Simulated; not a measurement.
## SnF4 (I4/mmm): V_F (site 1), q = −1

One charge state (−1) of a vacancy in SnF4 (I4/mmm), run in a cell of 90 host atoms with 1 F taken out.

Calculated with an electronic-structure code; plane-wave PAW DFT, r2SCAN and r2SCANh; relaxation and single points of a defect supercell at fixed charge in a uniform background.

Most raw output is cut from this account.

## 1. Starting point

The cell holds 89 atoms: 18 Sn and 71 F. Cell: a = 12.232 Å, b = 12.232 Å, c = 9.761 Å, α = 114.7°, β = 114.7°, γ = 90.0°. It derives from SnF4 (space group I4/mmm). Nearest the centre at fractional (0.587, 0.587, 0.760): Sn80 at 1.89 Å, F82 at 2.78 Å, F83 at 2.78 Å, F53 at 2.78 Å, F72 at 2.78 Å, F49 at 2.89 Å, F59 at 2.89 Å, F79 at 2.89 Å. The cell carries charge −1.

Coordinates:

The host's dielectric constants go in as inputs: 2.51 for the electrons alone, (10.99, 10.99, 4.03) with the ions, computed on the host (DFPT, PBEsol).

The cell's shortest repeat is 9.8 Å.

## 2. Geometry, r2SCAN

Random displacements of about 0.08 Å break the site symmetry at the start, so that the relaxation can reach a distorted minimum if there is one. Forces are taken at the zone centre alone. The cell holds 1 electron more than the neutral one, with a uniform background that keeps it neutral on the whole.

File qm1.relax/input.yaml:

```yaml
crystal:
  lattice:
    - [4.0774553, 0.0, 0.0]
    - [0.0, 4.0774553, 0.0]
    - [-2.03872765, -2.03872765, 3.93787305]
  atoms:
    - { symbol: Sn, position: [0.0, 0.0, 0.0] }
    - { symbol: F, position: [0.760413, 0.760413, 0.520825] }
    - { symbol: F, position: [0.0, 0.5, 0.0] }
    - { symbol: F, position: [0.5, 0.0, 0.0] }
    - { symbol: F, position: [0.239587, 0.239587, 0.479175] }
  supercell: [3, 3, 2]
  defects: [{ vacancy: 46 }]
total_charge: -1
basis:
  ecutwfc: 500
  xc_grid: 2
hamiltonian:
  xc: r2scan
kpoints:
  mp_grid: { grid: [1, 1, 1] }
scf:
  occupations: { method: fixed }
  max_iter: 80
output:
  forces: true
  charged_corrections:
    epsilon: 2.51
    static_epsilon: [10.99, 10.99, 4.03]
    defect_position: [0.585203, 0.585203, 0.755609]
relax:
  f_tol: 0.02
  max_steps: 60
  random_displacement: { amplitude: 0.08, seed: 7774 }
checkpoint:
  write: "../qm1.relax.run"
  compress: false
  write_wavefunctions: true
  write_every: 100000
```

Command:

```
> dft run input.yaml --threads 32 --pin off --max-ram 131891MiB --backend cuda --events-out ev --progress --plain --runs-dir out
```

The job ended after 5.7 s (1 × NVIDIA GB200 with 32 threads of Arm Neoverse V2, shared host; peak memory 1.8 GiB).

Step by step:

```csv
step,energy less that of the first step (eV),largest force component (eV/Å)
1,0.0000,5.6346
2,-3.3873,1.7359
3,-4.3058,0.7777
4,-4.4197,0.3648
5,-4.4496,0.0713
6,-4.4531,0.0322
7,-4.4538,0.0165
```

The atoms that moved most (Å, from the sites as typed, ahead of the random displacement, the mean shift of all atoms taken out):

```csv
atom,dx,dy,dz,length
Sn80,0.000,-0.001,-0.346,0.346
F84,-0.001,-0.002,-0.257,0.257
F72,0.006,-0.137,0.098,0.169
F53,-0.136,0.006,0.096,0.167
F83,0.137,0.005,0.088,0.163
F82,0.006,0.136,0.087,0.162
F74,-0.012,-0.138,0.051,0.148
F54,-0.137,-0.012,0.051,0.146
```

The largest force component ends at 0.0165 eV/Å, within the tolerance of 0.02 eV/Å. The energy fell by 4.45 eV, counted from the randomly displaced start.

The atoms nearest to the centre after the run:

```csv
atom,distance (Å)
Sn80,1.542
F59,2.833
F49,2.833
F47,2.834
F48,2.837
F79,2.839
F58,2.845
F77,2.847
F89,2.880
```

## 3. Single point on the relaxed structure

This run also reports how far each state near the gap is spread.

File qm1.semi/input.yaml:

```yaml
crystal:
  checkpoint: "../qm1.relax.run"
  host: checkpoint
total_charge: -1
basis:
  ecutwfc: 500
  xc_grid: 2
hamiltonian:
  xc: r2scan
kpoints:
  mp_grid: { grid: [1, 1, 1] }
scf:
  occupations: { method: fixed }
  max_iter: 80
output:
  forces: true
  charged_corrections:
    epsilon: 2.51
    static_epsilon: [10.99, 10.99, 4.03]
    defect_position: [0.585203, 0.585203, 0.755609]
  eigenvalues: true
  eigenstates: { localisation: true }
checkpoint:
  read: "../qm1.relax.run"
  write: "../qm1.semi.run"
  compress: false
  write_wavefunctions: false
  write_every: 100000
```

The job ended after 1.9 s (1 × NVIDIA GB200 with 32 threads; peak memory 1.6 GiB; 7.8 s of CPU time).

States next to the filling edge at the first k-point, on the run's own zero (eigenstates.tsv). The participation number counts the atoms that a state is spread over, of 89; bands count from 0.

```csv
spin,band,energy (eV),occupation,participation,largest share on,share
both,369,1.888,2.00,21.5,F37,0.08
both,370,1.903,2.00,4.7,F84,0.44
both,371,1.938,2.00,20.0,F56,0.08
both,372,3.105,2.00,1.3,F84,0.89
both,373,3.106,2.00,1.3,F84,0.89
both,374,4.830,2.00,3.6,Sn80,0.51
both,375,6.318,0.00,61.3,Sn80,0.05
both,376,7.416,0.00,47.0,Sn31,0.05
both,377,7.827,0.00,27.4,Sn75,0.08
both,378,7.836,0.00,27.8,Sn46,0.13
both,379,7.881,0.00,26.9,Sn65,0.10
```

Under r2SCAN at the zone centre alone, the highest filled state is spread over 4 of 89 atoms, and the lowest empty one, 1.49 eV above it, is spread over 61 of 89 atoms.

## 4. Relaxing the atoms, r2SCANh

A change of functional changes the forces, most of all where a carrier localises, so the structure is relaxed again under r2SCANh.

File qm1.hrelax/input.yaml:

```yaml
crystal:
  checkpoint: "../qm1.relax.run"
  host: checkpoint
total_charge: -1
basis:
  ecutwfc: 500
  xc_grid: 2
hamiltonian:
  xc: r2scanh
kpoints:
  mp_grid: { grid: [1, 1, 1] }
scf:
  occupations: { method: fixed }
  max_iter: 80
output:
  forces: true
  charged_corrections:
    epsilon: 2.51
    static_epsilon: [10.99, 10.99, 4.03]
    defect_position: [0.585203, 0.585203, 0.755609]
relax:
  f_tol: 0.03
  max_steps: 40
  escape_saddle: false
checkpoint:
  read: "../qm1.relax.run"
  write: "../qm1.hrelax.run"
  compress: false
  write_wavefunctions: true
  write_every: 100000
```

Run time: 16 s. Hardware: 1 × NVIDIA GB200 with 32 threads; peak memory 2.3 GiB; 67 s of CPU time.

The steps of the relaxation:

```csv
step,energy less that of the first step (eV),largest force component (eV/Å)
1,0.0000,0.2308
2,-0.0300,0.0730
3,-0.0320,0.0113
```

The atoms that moved most (Å):

```csv
atom,dx,dy,dz,length
F84,0.000,0.000,-0.014,0.014
F89,0.007,0.007,-0.008,0.013
F59,-0.008,0.008,-0.007,0.013
F49,-0.008,-0.007,-0.008,0.013
F79,0.008,-0.008,-0.007,0.013
F53,-0.012,-0.001,0.000,0.012
F82,0.000,0.012,-0.001,0.012
F72,-0.001,-0.012,0.000,0.012
```

The largest force component ends at 0.0113 eV/Å, within the tolerance of 0.03 eV/Å. The energy fell by 0.03 eV.

The atoms nearest to the centre after the run:

```csv
atom,distance (Å)
Sn80,1.532
F47,2.835
F48,2.838
F59,2.844
F49,2.844
F58,2.846
F77,2.849
F79,2.850
F89,2.891
```

## 5. Single point

File qm1.hyb/input.yaml:

```yaml
crystal:
  checkpoint: "../qm1.hrelax.run"
  host: checkpoint
total_charge: -1
basis:
  ecutwfc: 500
  xc_grid: 2
hamiltonian:
  xc: r2scanh
kpoints:
  mp_grid: { grid: [1, 1, 1] }
scf:
  occupations: { method: fixed }
  max_iter: 80
output:
  forces: true
  charged_corrections:
    epsilon: 2.51
    static_epsilon: [10.99, 10.99, 4.03]
    defect_position: [0.585203, 0.585203, 0.755609]
  eigenvalues: true
  eigenstates: { localisation: true }
checkpoint:
  read: "../qm1.hrelax.run"
  write: "../qm1.hyb.run"
  compress: false
  write_wavefunctions: false
  write_every: 100000
```

Elapsed: 5.7 s, on 1 × NVIDIA GB200 with 32 threads; peak memory 2.2 GiB.

Under r2SCANh at the zone centre alone, the highest filled state is spread over 3 of 89 atoms, and the lowest empty one, 2.19 eV above it, is spread over 64 of 89 atoms.

From the caveats of place-levels on the r2SCANh run of this state at the zone centre alone, each cut to its opening words:

- charge −1: its energy less the host's errs by more the larger the cell: their exchange is not summed between the same points
- charge −1: how wide its charge is, is not read beside other atoms or cores, and a band state would take no correction
- charge −1: its only k-point is the zone centre, where a defect's energies can be off by tenths of an eV or more
- charge −1: its alignment with the host at atomic sites is doubtful: the mean over the far sites moves by +0.0620 eV from their farther parts to their nearer, more than [...]
- charge −1: its sublattices stand up to 0.0094 Å off the host's, which by the two runs' forces adds about -0.02 eV to its energy against the host's, and moves the band [...]
- charge −1: its displacements don't fall off away from the defect: farther atoms stand 0.03 Å off the host's places

## 6. Summary of results

* charge: −1
* total moment: none, the run has no spin polarisation
* energy gained in the first finished relaxation of this state as set up: 4.45 eV, from the randomly displaced start
* largest displacement from the ideal sites (r2SCANh): 0.35 Å, counted against the far atoms
* atoms nearest to the centre (r2SCANh): Sn 1.53, F 2.84, F 2.84, F 2.84, F 2.84, F 2.85, F 2.85, F 2.85, F 2.89 Å
* correction by place-levels, image charge and alignment (r2SCANh): 0.32 eV
* highest filled state at the first k-point (r2SCAN, zone centre alone): spread over 4 of 89 atoms
* lowest empty state at the first k-point (r2SCAN, zone centre alone): 1.49 eV above it, spread over 61 of 89 atoms
* highest filled state at the first k-point (r2SCANh, zone centre alone): spread over 3 of 89 atoms
* lowest empty state at the first k-point (r2SCANh, zone centre alone): 2.19 eV above it, spread over 64 of 89 atoms

**Reading.** At charge −1 the cell relaxes by 4.45 eV from its start (a figure that depends in part on that start) in its first finished relaxation; after the last one (r2SCANh) atoms stand up to 0.35 Å from the ideal sites; at the first k-point (r2SCAN, zone centre alone) the highest filled state is spread over 4 of 89 atoms and the lowest empty one lies 1.49 eV above it. place-levels (r2SCANh) holds charge −1 at 0 μB, and puts (0/−1) at 4.29 eV above the valence top, with a gap of 5.28 eV. The energy fell by 4.454 eV from the randomly displaced start; against the sites as typed, Sn80 ends farthest off, by 0.35 Å, once the mean shift is taken out. Under r2SCANh, first to last step the energy falls by 0.032 eV; the largest move, 0.014 Å, is that of F84. What this leaves open (r2SCANh results): sampling at the zone centre alone can move energies of charged and open-shell states by tenths of an eV or more in cells of this size; spin–orbit coupling, which can matter with heavy atoms, is left out.

[Logs are printed without paths, hosts, clocks, repeated set-up lines and the standing remarks that a program may print on its own settings, such as how far it seeks lower states.]

[Hosts, paths, dates, database ids (printed as entryN), source tags and the programs' standing remarks are cut or masked in the printed files.]

[A defect's name tells the site on which it was built; relaxed atoms can leave that site.]

[For some hosts the program warned that the k-mesh of the response run may be too coarse for force constants and the static dielectric constant; such warnings are not shown here.]
